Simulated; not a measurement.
# Surface energy of Ta(111) and the energy of a bulk-like layer from slabs of growing thickness

The surface energy of a metal sets the ideal work of splitting a crystal and enters the shapes of its small particles. A slab calculation yields it only after the energy of the bulk atoms in the slab has been subtracted. We ask whether three thin slabs of body-centred cubic tantalum can supply both quantities, whether they predict the energy of a much thicker slab, and what happens if the bulk energy comes from a separate run instead.

## The linear law

Take a slab of N layers with one atom a layer, two equal faces and surface cell area A. We assume that the faces no longer feel each other. A further layer then adds only the energy ε of one bulk atom:

E(N) = 2Aγ + Nε

The slope of this line is the bulk energy in the slabs' own numerical setting, and the intercept is the energy of two faces. To keep the digits we subtract a round multiple of an energy ε₀ close to ε:

y(N) = E(N) − Nε₀ = 2Aγ + N(ε − ε₀)

Least squares gives the slope s = ε − ε₀ and the intercept:

s = Σ(Nᵢ − N̄)(yᵢ − ȳ) / S_NN, with S_NN = Σ(Nᵢ − N̄)²

2Aγ = ȳ − N̄s

If a bulk energy ε′ from another calculation is used, the estimate from a single slab becomes

γ′(N) = [E(N) − Nε′]/2A = γ + N(ε − ε′)/2A

The last term grows with N, so thicker slabs make the estimate worse without limit unless ε′ equals ε.

## The three slabs

The slabs are unrelaxed cuts, computed with the PBE functional. The starting structure of one or more of the runs came from the Crystallography Open Database. The total energies are counted from a zero set by the treatment of the atomic cores, so only their differences have physical meaning.

| quantity | symbol | value | unit | origin |
| --- | --- | --- | --- | --- |
| total energy of the slab of 5 layers, one atom a layer | E_5 | −49653.9370 | eV | computed [1] |
| total energy of the slab of 6 layers, one atom a layer | E_6 | −59586.2496 | eV | computed [1] |
| total energy of the slab of 8 layers, one atom a layer | E_8 | −79450.6863 | eV | computed [1] |
| area of the surface cell | A | 18.98 | Å² | from the cell, at the measured lattice constant |
| round value near the energy a layer, taken off to keep the numbers small | ε_0 | −9932.25 | eV | chosen origin |
| energy an atom of bulk Ta, separate run at its relaxed volume | ε' | −9932.2473 | eV | computed [2] |

[1] Computed: unnamed code, plane-wave DFT, PBE, built-in PAW.

[2] Computed: unnamed code, plane-wave PAW DFT, PBE; relaxation of a reference phase for chemical potentials.

Constants: 16.0218 J/m² per eV/Å².

Taking off the round multiples gives

y₅ = −49653.9370 + 5 × 9932.25 = 7.3130 eV

y₆ = −59586.2496 + 6 × 9932.25 = 7.2504 eV

y₈ = −79450.6863 + 8 × 9932.25 = 7.3137 eV

The thinner members of the series, left out of the fit, show why it starts at five layers.

Slab energies: the other members of the series, which the estimate doesn't use (computed: unnamed code, plane-wave DFT, PBE, built-in PAW):

| layers | E − Nε₀ (eV) |
| --- | --- |
| 1 | 8.571 |
| 2 | 8.502 |
| 3 | 7.987 |
| 4 | 7.780 |

From one layer to four, y falls by about 0.79 eV, so the linear law does not yet hold there. These slabs are very thin. The (111) layers of a body-centred cubic crystal are only about 1 Å apart, and an atom has three nearest neighbours in each adjacent layer and one more three layers away on either side. An atom with all eight therefore first appears in a slab of seven layers. Of the slabs fitted, only the thickest contains such atoms.

## Slope, intercept and prediction

The means and the sum of squares are

N̄ = (5 + 6 + 8)/3 = 6.3333

ȳ = (7.3130 + 7.2504 + 7.3137)/3 = 7.2924 eV

S_NN = (5 − 6.3333)² + (6 − 6.3333)² + (8 − 6.3333)² = 4.6667

In the slope, the first two products add to −0.01347 eV and the third is 0.03550 eV:

s = [(5 − 6.3333)(7.3130 − 7.2924) + (6 − 6.3333)(7.2504 − 7.2924) + (8 − 6.3333)(7.3137 − 7.2924)]/4.6667

s = (−0.01347 + 0.03550)/4.6667 = 0.00472 eV a layer

The energy of a bulk-like layer follows:

ε = −9932.25 + 0.00472 = −9932.2453 eV

The intercept and the surface energy, with 1 eV/Å² = 16.0218 J/m², are

2Aγ = 7.2924 − 6.3333 × 0.00472 = 7.263 eV

γ = 7.263/(2 × 18.98) × 16.0218 = 3.07 J/m²

For thirteen layers the line predicts

y₁₃ = 7.263 + 13 × 0.00472 = 7.324 eV

so that E(13) = 13ε₀ + 7.324 eV.

## With the separate bulk energy

The separate run gives a bulk energy slightly below the fitted slope:

ε − ε′ = −9932.2453 + 9932.2473 = 0.0020 eV = 2.0 meV

The slab of eight layers then yields

γ′ = (−79450.6863 + 8 × 9932.2473)/(2 × 18.98) × 16.0218 = 7.292/(2 × 18.98) × 16.0218 = 3.08 J/m²

and each added layer would shift this estimate by

dγ′/dN = 0.0020/(2 × 18.98) × 16.0218 = 8.4×10⁻⁴ J/m²

| step | symbol | value | unit |
| --- | --- | --- | --- |
| energy of 5 layers less 5 ε₀ | y_5 | 7.3130 | eV |
| energy of 6 layers less 6 ε₀ | y_6 | 7.2504 | eV |
| energy of 8 layers less 8 ε₀ | y_8 | 7.3137 | eV |
| mean number of layers | N̄ | 6.3333 | – |
| mean of y | ȳ | 7.2924 | eV |
| sum of squared deviations of N | S_NN | 4.6667 | – |
| slope of y against N | s | 0.00472 | eV |
| energy of a bulk-like layer | ε | −9932.2453 | eV |
| intercept: energy of the two faces | 2Aγ | 7.263 | eV |
| surface energy | γ | 3.07 | J/m² |
| predicted energy of 13 layers less 13 ε₀ | y_13 | 7.324 | eV |
| slope less separate bulk energy | ε- ε' | 2.0 | meV |
| estimate from the slab of 8 layers with the separate bulk energy | γ' | 3.08 | J/m² |
| drift of that estimate an added layer | dγ'/dN | 8.4×10⁻⁴ | J/m² |

## What the agreement is worth

| quantity | this estimate | held against | unit | estimate less reference |
| --- | --- | --- | --- | --- |
| energy of the 13-layer slab less 13 ε₀ | 7.324 | 7.318 (a) | eV | +0.0060 |
| surface energy | 3.07 | 3.06 (b) | J/m² | +0.010 (+0.3 %) |

(a) Full calculation, as in [1].

(b) Full calculation at the same level: line through the slabs of 10 and 13 layers.

The references are computed at the same level as the slabs. They test the linear law and the numerical noise, not PBE, which tends to give surface energies of metals too low. Relaxing the atoms would lower γ, and by more on an open face such as this one than on a close-packed one.

The prediction for thirteen layers misses by only 0.006 eV, which is far better than the fit can promise. Between five and six layers y falls by about 0.06 eV, and between six and eight it rises by nearly the same amount. The fitted slope is the small remainder of these two changes, each taken with its weight in the fit. With a scatter of some 0.03 eV in each slab, the slope is uncertain by 0.01 to 0.02 eV, several times its own value. An error in y₈ reaches the thirteen-layer prediction multiplied by nearly three, so an error of about 0.1 eV would have been no surprise. The close hit is largely luck.

The scatter is not just the tail of the interaction seen in the thinner slabs. If the rise from six to eight layers were the true slope, it would carry y far above the value computed for thirteen. This argues for an oscillation with thickness, as expected when electrons are confined in a thin metal film. The fixed k mesh may contribute, and these data do not separate the two.

The surface energy is less fragile: the same scatter makes it uncertain by roughly 0.04 J/m², little more than one per cent. Its reference is a line through only two slabs, and a shift of 0.005 eV in the ten-layer energy alone would move that reference by about 0.01 J/m². The two values agree.

The separate bulk energy therefore does no visible harm at these thicknesses. The difference of 2.0 meV lies well inside the uncertainty of the slope, and even its sign is unsettled: from eight to thirteen layers the computed y rises by only about 0.001 eV a layer, which would put ε below ε′, whereas the line through the slabs of ten and thirteen layers puts it above. A lattice held at the measured constant should lie above the relaxed one in energy, but the two calculations also differ in k mesh and smearing, which can shift the result either way. If the 2.0 meV were real, its accumulated effect would reach 0.1 eV, the rough uncertainty of the fitted intercept, only at some fifty layers. For a single slab of eight layers, the separate bulk energy is thus at least as safe as a slope drawn through three scattered points. The fitted slope becomes the better choice once the slabs are thick and span a wide enough range to fix it more closely than the mismatch between the two calculations.

Measured cost of this study's runs, whether or not they are used above (PBE, Ta, cutoff 420 eV):

| run | atoms | k-mesh | hardware | wall time |
| --- | --- | --- | --- | --- |
| cell relaxation | 1 | 16×16×16 | 1 thread of Intel Xeon at 2.80GHz (Skylake/Cascade Lake), shared host | 14 s |
| SCF | 1 | 10×10×1 | 2 threads of Arm Neoverse N1, shared host | 13 s |
| SCF | 2 | 10×10×1 | 2 threads of Arm Neoverse N1, overloaded host | 20 s |
| SCF | 3 | 10×10×1 | 2 threads of Arm Neoverse N1, shared host | 24 s |
| SCF | 4 | 10×10×1 | 2 threads of Arm Neoverse N1, shared host | 32 s |
| SCF | 5 | 10×10×1 | 2 threads of Arm Neoverse N1, shared host | 48 s |
| SCF | 6 | 10×10×1 | 2 threads of Arm Neoverse N1, shared host | 59 s |
| SCF | 8 | 10×10×1 | 2 threads of Arm Neoverse N1, shared host | 87 s |
| SCF | 10 | 10×10×1 | 2 threads of Arm Neoverse N1, shared host | 1.7 min |
| SCF | 13 | 10×10×1 | 2 threads of Arm Neoverse N1, shared host | 3.1 min |
